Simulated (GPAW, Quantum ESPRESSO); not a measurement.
# In K ELNES/XANES of CaIn (Pm-3m) from DFT, part 3 of 4

Do two independent programs agree on the In K edge of CaIn (Pm-3m)? The same cell and functional are run with XSpectra and with GPAW.

Quantum ESPRESSO 7.5 and GPAW 26.7.0; core-hole supercells, plane-wave PAW LDA.

So far. Step 7 (Spectrum with XCH, In atom 1 (Quantum ESPRESSO)): Main maxima below 30 eV (height): 7.3 eV (1.12) and 26.8 eV (0.99).  Step 8 (Ground state of the crystal (GPAW)): The mesh shows no gap, so the system is treated as a metal and the core electron is put at the Fermi level (neutral cell).

## 9. Spectrum without a core hole, In atom 1 (GPAW)

Level of this step: X-ray absorption from dipole matrix elements to empty bands, plane-wave PAW LDA (GPAW).

Without a hole the spectrum is the empty density of states of the right symmetry on the absorber, weighted by matrix elements. It needs only the small cell and serves as the baseline. The data set with a hole of occupation 0 only carries the core orbital.

Contents of xas.py:

```python
import numpy as np
from ase import Atoms
from ase.parallel import parprint, paropen
from gpaw import GPAW, PW, FermiDirac, Mixer, MixerDif, setup_paths
from gpaw.test import gen
setup_paths.insert(0, '.')
gen('In', name='nch1s', xcname='LDA', corehole=(1, 0, 0), write_xml=True)
from gpaw.mpi import world
world.barrier()

atoms = Atoms('InCa',
    cell=[[3.84336532, 0, 0],
     [0, 3.84336532, 0],
     [0, 0, 3.84336532]],
    scaled_positions=[[0.5, 0.5, 0.5],
     [0, 0, 0]],
    pbc=True)
atoms.calc = calc = GPAW(legacy_gpaw=True, mode=PW(500, force_complex_dtype=True), xc='LDA', setups={0: 'nch1s'},
    kpts={'size': (9, 9, 9), 'gamma': True}, occupations=FermiDirac(0.1),
    charge=0, mixer=Mixer(0.1, 5, 50), maxiter=150,
    convergence={'density': 0.0001, 'eigenstates': 1e-6}, txt='scf.txt')
energy = atoms.get_potential_energy() + calc.get_reference_energy()
ef = calc.get_fermi_level()
out = dict(energy=energy, fermi=ef, forces=atoms.get_forces().tolist())
parprint(f'all-electron energy {energy:.4f} eV, Fermi level {ef:.4f} eV')
ev = np.array([[calc.get_eigenvalues(k, s) for k in range(len(calc.get_ibz_k_points()))] for s in range(calc.get_number_of_spins())])
out['homo'], out['lumo'], out['counts'] = ev[ev < ef].max(), ev[ev > ef].min(), sorted(set((ev < ef).sum((0, 2)).tolist()))
out['filled'] = (ev[:, 0] < ef).sum(1).tolist()

from ase.units import Ha
from gpaw.xas import dipole_matrix_elements
nb = int(calc.get_number_of_electrons() / 2) + 37
top = nb
nscf = calc.fixed_density(kpts={'size': (8, 8, 8), 'gamma': True},
    convergence={'eigenstates': 1.0}, txt='nscf.txt')
nscf.diagonalize_full_hamiltonian(nbands=nb)
cell = atoms.cell.array
ops = [cell.T @ U.T @ np.linalg.inv(cell.T) for U in nscf.wfs.kd.symmetry.op_scc]
E = np.arange(-25, 34, 0.1)
fwhm = np.interp(E, [4, 25], [7.91, 7.91])
Y, X, zero, highest = 0, 0, 1e9, 1e9
for spin in range(nscf.get_number_of_spins()):
    wfs = nscf.wfs
    mine = wfs.bd.get_slice()  # this rank's bands
    A = dipole_matrix_elements(wfs.setups[0])
    eps = np.zeros((wfs.kd.nibzkpts, nb))
    d = np.zeros((3, A.shape[1], wfs.kd.nibzkpts, nb), complex)
    for kpt in wfs.kpt_u:
        if kpt.s == spin and 0 in kpt.P_ani:
            eps[kpt.k, mine] = kpt.eps_n * Ha
            d[:, :, kpt.k, mine] = (kpt.weight * wfs.nspins / 2) ** 0.5 * np.inner(A, kpt.P_ani[0])
    world.sum(eps)
    world.sum(d)
    T = np.einsum('amkn,bmkn->abkn', d, d.conj()).real
    T = sum(np.einsum('ai,ijkn,bj->abkn', R, T, R) for R in ops) / len(ops)
    empty = eps > ef
    zero, highest = min(zero, eps[empty].min()), min(highest, eps[:, top - 1].min())
    lines = [(eps, T, empty)] if spin == 0 else lines + [(eps, T, empty)]
for eps, T, empty in lines:
    f = np.einsum('aakn->akn', T).reshape(3, -1)
    x = eps.ravel() - zero
    w = np.interp(x, E, fwhm) / 2.35482
    g = np.exp(-0.5 * ((E[:, None] - x) / w) ** 2) / (w * (2 * np.pi) ** 0.5)
    Y = Y + (f * empty.ravel()) @ g.T
    X = X + (f * ~empty.ravel()) @ g.T
out.update(E=E.round(2).tolist(), xas=Y.tolist(), xes=X.tolist(), zero=zero, valid=highest - zero, nk=len(eps), nb=nb)
for i in range(0, len(E), 10):
    parprint(f'{E[i]:7.2f}', *(f'{v:10.3e}' for v in Y[:, i]))
import json
with paropen('out.json', 'w') as f:
    json.dump(out, f)
```

Started as:

```
> OMP_NUM_THREADS=1 mpirun -n 4 gpaw python xas.py
```

Numbers of over 12 decimals in the logs are rounded to 6 here.

What it wrote:

```text
Input parameters:
  convergence: {density: 0.0001,
                eigenstates: 1e-06}
  kpts: {gamma: True,
         size: (9, 9, 9)}
  maxiter: 150
  mixer: {backend: pulay,
          beta: 0.1,
          method: separate,
          nmaxold: 5,
          weight: 50}
  mode: {ecut: 500.0,
         force_complex_dtype: True,
         name: pw}
  occupations: {fixmagmom: False,
                name: fermi-dirac,
[...]
*d    :     0.311949
--------------------------------

Diagonalizing with gridspacing h=0.050

state   all-electron     PAW
-------------------------------
5s:      -0.311406    -0.312130
5p:      -0.099218    -0.099945
4d:      -0.688051    -0.689005
*f:                    0.063553
-------------------------------
all-electron energy -178307.5434 eV, Fermi level 5.5692 eV
[...]
32.00  1.391e-08  1.391e-08  1.391e-08
  33.00  1.186e-08  1.186e-08  1.186e-08
[key lines of the parts left out:]
Converged after 12 iterations.
Dipole moment: (-0.000000, -0.000000, 0.000000) |e|*Ang
Free energy:     -6.858010
Fermi level: 5.56919
```

The In K spectrum, In atom 1, no core hole (energy from the lowest empty level; intensity scaled to a mean of 1 over the first 20 eV):

```
E (eV)  intensity
  -2.0       0.28
  -1.5       0.33
  -1.0       0.39
  -0.5       0.44
   0.0       0.50
   0.5       0.57
   1.0       0.63
   1.5       0.69
   2.0       0.74
   2.5       0.80
   3.0       0.85
   3.5       0.90
   4.0       0.95
   4.5       0.99
   5.0       1.03
   5.5       1.07
   6.0       1.10
   6.5       1.12
   7.0       1.14
   7.5       1.15
   8.0       1.15
   8.5       1.16
   9.0       1.15
   9.5       1.14
  10.0       1.13
  10.5       1.12
  11.0       1.10
  11.5       1.09
  12.0       1.07
  12.5       1.06
  13.0       1.05
  13.5       1.04
  14.0       1.03
  14.5       1.03
  15.0       1.02
  15.5       1.02
  16.0       1.02
  16.5       1.02
  17.0       1.01
  17.5       1.01
  18.0       1.01
  18.5       1.00
  19.0       1.00
  19.5       0.99
  20.0       0.98
  20.5       0.98
  21.0       0.97
  21.5       0.97
  22.0       0.96
  22.5       0.96
  23.0       0.97
  23.5       0.97
  24.0       0.98
  24.5       0.99
  25.0       1.00
  25.5       1.01
  26.0       1.02
  26.5       1.02
  27.0       1.03
  27.5       1.03
  28.0       1.03
  28.5       1.02
  29.0       1.00
  29.5       0.98
  30.0       0.95
```

Main maxima below 26 eV (height): 8.2 eV (1.16). 

The same matrix elements for filled bands give the In K emission of In atom 1 (ground-state approximation; energy from the lowest empty level, largest value 1):

```
E (eV)  emission
-24.00      0.00
-23.25      0.00
-22.50      0.00
-21.75      0.00
-21.00      0.00
-20.25      0.00
-19.50      0.00
-18.75      0.00
-18.00      0.00
-17.25      0.00
-16.50      0.00
-15.75      0.00
-15.00      0.00
-14.25      0.00
-13.50      0.00
-12.75      0.01
-12.00      0.01
-11.25      0.02
-10.50      0.04
 -9.75      0.06
 -9.00      0.10
 -8.25      0.15
 -7.50      0.22
 -6.75      0.31
 -6.00      0.41
 -5.25      0.53
 -4.50      0.66
 -3.75      0.78
 -3.00      0.89
 -2.25      0.96
 -1.50      1.00
 -0.75      0.99
  0.00      0.93
  0.75      0.84
  1.50      0.72
  2.25      0.59
  3.00      0.46
```

Emission maxima: -1.4 eV (1.00).

## 10. Supercell without a hole, the energy reference (GPAW)

Total energies of two programs can't be mixed, so the cell and mesh of GPAW's hole run get a reference energy of their own.

Contents of scf.py:

```python
import numpy as np
from ase import Atoms
from ase.parallel import parprint, paropen
from gpaw import GPAW, PW, FermiDirac, Mixer, MixerDif, setup_paths
from gpaw.test import gen
setup_paths.insert(0, '.')
gen('In', name='nch1s', xcname='LDA', corehole=(1, 0, 0), write_xml=True)
from gpaw.mpi import world
world.barrier()

atoms = Atoms('In4Ca4',
    cell=[[3.84336532, 3.84336532, 3.84336532],
     [-3.84336532, 3.84336532, -3.84336532],
     [-3.84336532, 3.84336532, 3.84336532]],
    scaled_positions=[[0.5, 0, 0],
     [0, 0.5, 0],
     [0.5, 0.5, 0.5],
     [0, 0, 0.5],
     [0, 0, 0],
     [0.5, 0.5, 0],
     [0, 0.5, 0.5],
     [0.5, 0, 0.5]],
    pbc=True)
atoms.calc = calc = GPAW(legacy_gpaw=True, mode=PW(500, force_complex_dtype=True), xc='LDA', setups={0: 'nch1s'},
    kpts={'size': (5, 5, 5), 'gamma': True}, occupations=FermiDirac(0.1),
    charge=0, mixer=Mixer(0.1, 5, 50), maxiter=150,
    convergence={'density': 0.0001, 'eigenstates': 1e-6}, txt='scf.txt')
energy = atoms.get_potential_energy() + calc.get_reference_energy()
ef = calc.get_fermi_level()
out = dict(energy=energy, fermi=ef, forces=atoms.get_forces().tolist())
parprint(f'all-electron energy {energy:.4f} eV, Fermi level {ef:.4f} eV')
ev = np.array([[calc.get_eigenvalues(k, s) for k in range(len(calc.get_ibz_k_points()))] for s in range(calc.get_number_of_spins())])
out['homo'], out['lumo'], out['counts'] = ev[ev < ef].max(), ev[ev > ef].min(), sorted(set((ev < ef).sum((0, 2)).tolist()))
out['filled'] = (ev[:, 0] < ef).sum(1).tolist()
import json
with paropen('out.json', 'w') as f:
    json.dump(out, f)
```

Started as:

```
> OMP_NUM_THREADS=1 mpirun -n 4 gpaw python scf.py
```

What it wrote:

```text
Input parameters:
  convergence: {density: 0.0001,
                eigenstates: 1e-06}
  kpts: {gamma: True,
         size: (5, 5, 5)}
  maxiter: 150
  mixer: {backend: pulay,
          beta: 0.1,
          method: separate,
          nmaxold: 5,
          weight: 50}
  mode: {ecut: 500.0,
         force_complex_dtype: True,
         name: pw}
  occupations: {fixmagmom: False,
                name: fermi-dirac,
[...]
*s    :     0.688594
5p(1) :    -0.099218     1.008179
*p    :     0.900782
4d(10):    -0.688051     0.308169
*d    :     0.311949
--------------------------------

Diagonalizing with gridspacing h=0.050

state   all-electron     PAW
-------------------------------
5s:      -0.311406    -0.312130
5p:      -0.099218    -0.099945
4d:      -0.688051    -0.689005
*f:                    0.063553
-------------------------------
all-electron energy -713230.2204 eV, Fermi level 5.5339 eV
[key lines of the parts left out:]
Converged after 13 iterations.
Dipole moment: (-0.000000, 0.000000, -0.000000) |e|*Ang
Free energy:    -27.461977
Fermi level: 5.53389
```

Reference energy: -713230.220 eV with the cores included.

## 11. Spectrum with XCH, In atom 1 (GPAW)

The holes are 6.7 Å apart. The excited electron is kept in the cell, where it fills the lowest empty states and screens the hole. After the field has converged, empty bands are computed with the density fixed and the dipole matrix elements are summed.

Edit xas.py of step 9 so:

```diff
@@ -6,3 +6,3 @@
 setup_paths.insert(0, '.')
-gen('In', name='nch1s', xcname='LDA', corehole=(1, 0, 0), write_xml=True)
+gen('In', name='fch1s', xcname='LDA', corehole=(1, 0, 1), write_xml=True)
 from gpaw.mpi import world
@@ -10,12 +10,18 @@
 
-atoms = Atoms('InCa',
-    cell=[[3.84336532, 0, 0],
-     [0, 3.84336532, 0],
-     [0, 0, 3.84336532]],
-    scaled_positions=[[0.5, 0.5, 0.5],
-     [0, 0, 0]],
+atoms = Atoms('In4Ca4',
+    cell=[[3.84336532, 3.84336532, 3.84336532],
+     [-3.84336532, 3.84336532, -3.84336532],
+     [-3.84336532, 3.84336532, 3.84336532]],
+    scaled_positions=[[0.5, 0, 0],
+     [0, 0.5, 0],
+     [0.5, 0.5, 0.5],
+     [0, 0, 0.5],
+     [0, 0, 0],
+     [0.5, 0.5, 0],
+     [0, 0.5, 0.5],
+     [0.5, 0, 0.5]],
     pbc=True)
-atoms.calc = calc = GPAW(legacy_gpaw=True, mode=PW(500, force_complex_dtype=True), xc='LDA', setups={0: 'nch1s'},
-    kpts={'size': (9, 9, 9), 'gamma': True}, occupations=FermiDirac(0.1),
-    charge=0, mixer=Mixer(0.1, 5, 50), maxiter=150,
+atoms.calc = calc = GPAW(legacy_gpaw=True, mode=PW(500, force_complex_dtype=True), xc='LDA', setups={0: 'fch1s'},
+    kpts={'size': (5, 5, 5), 'gamma': True}, occupations=FermiDirac(0.1),
+    charge=-1, mixer=Mixer(0.1, 5, 50), maxiter=150,
     convergence={'density': 0.0001, 'eigenstates': 1e-6}, txt='scf.txt')
@@ -31,10 +37,9 @@
 from gpaw.xas import dipole_matrix_elements
-nb = int(calc.get_number_of_electrons() / 2) + 37
-top = nb
-nscf = calc.fixed_density(kpts={'size': (8, 8, 8), 'gamma': True},
-    convergence={'eigenstates': 1.0}, txt='nscf.txt')
-nscf.diagonalize_full_hamiltonian(nbands=nb)
+nb = int(calc.get_number_of_electrons() / 2) + 138
+top, nb = nb, nb + 8 + nb // 12
+nscf = calc.fixed_density(kpts={'size': (6, 6, 6), 'gamma': True}, nbands=nb,
+    convergence={'bands': top, 'eigenstates': 5e-3}, maxiter=60, txt='nscf.txt')
 cell = atoms.cell.array
 ops = [cell.T @ U.T @ np.linalg.inv(cell.T) for U in nscf.wfs.kd.symmetry.op_scc]
-E = np.arange(-25, 34, 0.1)
+E = np.arange(-6, 34, 0.1)
 fwhm = np.interp(E, [4, 25], [7.91, 7.91])
```

Started as:

```
> OMP_NUM_THREADS=1 mpirun -n 4 gpaw python xas.py
```

What it wrote:

```text
Input parameters:
  charge: -1
  convergence: {density: 0.0001,
                eigenstates: 1e-06}
  kpts: {gamma: True,
         size: (5, 5, 5)}
  maxiter: 150
  mixer: {backend: pulay,
          beta: 0.1,
          method: separate,
          nmaxold: 5,
          weight: 50}
  mode: {ecut: 500.0,
         force_complex_dtype: True,
         name: pw}
  occupations: {fixmagmom: False,
                name: fermi-dirac,
                width: 0.1}
  setups: {0: fch1s}

Initialize ...

[... PAW data sets ...]

Reference energy: -685201.426640  # eV

Spin-paired calculation

[... convergence settings ...]
Symmetries present (total): 12
  [... symmetry matrices ...]

125 k-points: 5 x 5 x 5 Monkhorst-Pack grid
19 k-points in the irreducible part of the Brillouin zone
       k-points in crystal coordinates                weights
   0:     0.00000000    0.00000000    0.00000000          1/125
   1:     0.00000000    0.20000000    0.20000000          6/125
   2:     0.00000000    0.40000000   -0.20000000          6/125
   3:     0.00000000    0.40000000    0.20000000          6/125
   4:     0.00000000    0.40000000    0.40000000          6/125
   5:     0.20000000   -0.40000000    0.40000000          2/125
   6:     0.20000000    0.00000000    0.20000000          6/125
   7:     0.20000000    0.20000000    0.20000000          6/125
   8:     0.20000000    0.20000000    0.40000000         12/125
   9:     0.20000000    0.40000000   -0.20000000          6/125
          ...
  18:     0.40000000    0.40000000    0.40000000          6/125

Wave functions: Plane wave expansion
  Cutoff energy: 500.000 eV
  Number of coefficients (min, max): 5734, 5788
  Pulay-stress correction: 0.000000 eV/Ang^3 (de/decut=0.000000)
  Using FFTW library
  Wavefunction extrapolation:
    Improved wavefunction reuse through dual PAW basis

Occupation numbers: Fermi-Dirac:
  width: 0.1000  # eV

Eigensolver
   Davidson(niter=2)

Densities:
  Coarse grid: 35*35*35 grid
  Fine grid: 70*70*70 grid
  Total Charge: 0.000000

Density mixing:
  Method: separate
  Backend: pulay
  Linear mixing parameter: 0.1
  old densities: 5
  Width of damping distribution: 1.1
  Damping of long wavelength oscillations: 50

[... Hamiltonian set-up ...]
Number of atoms: 8
Number of atomic orbitals: 56
Number of bands in calculation: 56
Number of valence electrons: 93
Bands to converge: occupied

... initialized

Initializing position-dependent things.

Density initialized from atomic densities
Creating initial wave functions:
  56 bands from LCAO basis set

                   Ca
               In

             In       In

          Ca       Ca

                 Ca
             In

Atomic positions and initial magnetic moments

Positions:
   0 In     1.921683    1.921683    1.921683    ( 0.0000,  0.0000,  0.0000)
   1 In    -1.921683    1.921683   -1.921683    ( 0.0000,  0.0000,  0.0000)
   2 In    -1.921683    5.765048    1.921683    ( 0.0000,  0.0000,  0.0000)
   3 In    -1.921683    1.921683    1.921683    ( 0.0000,  0.0000,  0.0000)
   4 Ca     0.000000    0.000000    0.000000    ( 0.0000,  0.0000,  0.0000)
   5 Ca     0.000000    3.843365    0.000000    ( 0.0000,  0.0000,  0.0000)
   6 Ca    -3.843365    3.843365    0.000000    ( 0.0000,  0.0000,  0.0000)
   7 Ca     0.000000    3.843365    3.843365    ( 0.0000,  0.0000,  0.0000)

Unit cell:
           periodic     x           y           z      points  spacing
  1. axis:    yes    3.843365    3.843365    3.843365    35     0.1553
  2. axis:    yes   -3.843365    3.843365   -3.843365    35     0.1553
  3. axis:    yes   -3.843365    3.843365    3.843365    35     0.1553

  Lengths:   6.656904   6.656904   6.656904
  Angles:   70.528779  70.528779 109.471221

Effective grid spacing dv^(1/3) = 0.1743

iter:   1   -37.748267
iter:   2   -37.246891   -0.80  -1.31
iter:   3   -36.236606   -1.30  -1.42
iter:   4   -36.190709   -2.09  -1.63
iter:   5   -36.148395   -2.46  -1.74
iter:   6   -36.207976   -2.44  -2.10
iter:   7   -36.139274   -2.73  -2.22
iter:   8   -36.128114   -4.02  -2.55
iter:   9   -36.127997c  -4.61  -3.20
iter:  10   -36.127992c  -5.31  -3.23
iter:  11   -36.127954c  -6.19c -3.66
iter:  12   -36.127908c  -6.09c -3.77
iter:  13   -36.127913c  -6.20c -3.80
iter:  14   -36.127917c  -7.13c -4.12c

Converged after 14 iterations.

Dipole moment: (-0.000000, 0.000000, -0.000000) |e|*Ang

Energy contributions relative to reference atoms: (reference = -685201.426640)

Kinetic:        +37.614028
Potential:      -25.883489
External:        +0.000000
XC:             -46.401389
Entropy (-ST):   -0.134154
Local:           -1.389991
SIC:             +0.000000
--------------------------
Free energy:    -36.194994
Extrapolated:   -36.127917

Showing only first 2 kpts
 Kpt  Band  Eigenvalues  Occupancy
  0    44      4.32445    2.00000
  0    45      4.32445    2.00000
  0    46      6.26722    0.00530
  0    47      6.26722    0.00530

  1    44      4.45891    1.99999
  1    45      4.56697    1.99997
  1    46      6.25555    0.00595
[...]
Fermi level: 5.67416

No gap
No difference between direct/indirect transitions

Forces in eV/Ang:
  0 In    0.00000   -0.00000    0.00000
  1 In   -0.00000    0.00000    0.00000
  2 In    0.00000   -0.00000    0.00000
  3 In    0.00000    0.00000    0.00000
  4 Ca    0.00000    0.00000    0.00000
  5 Ca    0.00000   -0.00000    0.00000
  6 Ca    0.00000   -0.00000   -0.00000
  7 Ca   -0.00000   -0.00000    0.00000
Scalar-relativistic atomic LDA calculation for In (Indium, Z=49)
Core hole in 1s state (1s occupation: 1.0)
750 radial gridpoints.
|------------------------------------------------|
|------------------------------------------------|
[... the atom generator's iteration count ...]

Energy contributions:
-------------------------
Kinetic:    +5011.498431
XC:          -139.186330
Potential:  -9717.082001
-------------------------
Total:      -4844.769900

state      eigenvalue         ekin         rmax
-----------------------------------------------
1s^1.0 : -1041.429737  1307.814509        0.019
2s^2.0 :  -158.894443   276.621694        0.107
2p^6.0 :  -144.457712   265.266805        0.085
3s^2.0 :   -30.906173    78.936934        0.310
3p^6.0 :   -25.920716    73.967952        0.302
3d^10.0:   -17.751812    67.653522        0.251
4s^2.0 :    -5.129466    21.303129        0.750
4p^6.0 :    -3.583045    18.210022        0.788
4d^10.0:    -1.255654    12.089910        0.885
5s^2.0 :    -0.660150     2.990870        1.992
5p^1.0 :    -0.387573     1.875673        2.413
-----------------------------------------------
(units: Bohr and Hartree)

Generating PAW setup
Kinetic energy of the core from tauc = 5003.343445099466
Cutoffs:
rc(s)=2.240
rc(p)=2.350
rc(d)=2.170
rc(vbar)=2.230
rc(comp)=2.150
rc(nct)=2.350

Kinetic energy of the core states: 4882.741918
Charge: 1.0
Core electrons: 35.0
Valence electrons: 13.0
Pseudo-core charge: 0.399899
Shape function alpha=2.163
Pseudo-electron charge 6.108974
state    eigenvalue         norm
--------------------------------
5s(2) :    -0.660150     1.151852
*s    :     0.339850
5p(1) :    -0.387573     1.028477
*p    :     0.612427
4d(10):    -1.255654     0.237689
*d    :    -0.255654
--------------------------------

Diagonalizing with gridspacing h=0.050

state   all-electron     PAW
-------------------------------
5s:      -0.660150    -0.661222
5p:      -0.387573    -0.389203
4d:      -1.255654    -1.256519
*f:                   -0.025681
-------------------------------
all-electron energy -685237.5546 eV, Fermi level 5.6742 eV
[...]
31.00  1.571e-08  1.571e-08  1.571e-08
  32.00  1.459e-08  1.459e-08  1.459e-08
  33.00  1.330e-08  1.330e-08  1.330e-08
```

(Continued in part 4 of 4.)

[Banner, clock and machine lines of the logs are left out without a mark of their own.]

[Logs are printed without paths, hosts, clocks, repeated set-up lines and the standing remarks that a program may print on its own settings, such as how far it seeks lower states.]

[Hosts, paths, dates, database ids (printed as entryN), source tags and the programs' standing remarks are cut or masked in the printed files.]

[Lists of maxima count a maximum above −3 eV only where it reaches 4 % of the highest in the window and stands out from its surroundings by 2 % of it (1.5 % where it reaches 55 %); shoulders and weaker maxima are passed over, and of the rest the first, up to two pre-edge ones and the few strongest are named.]
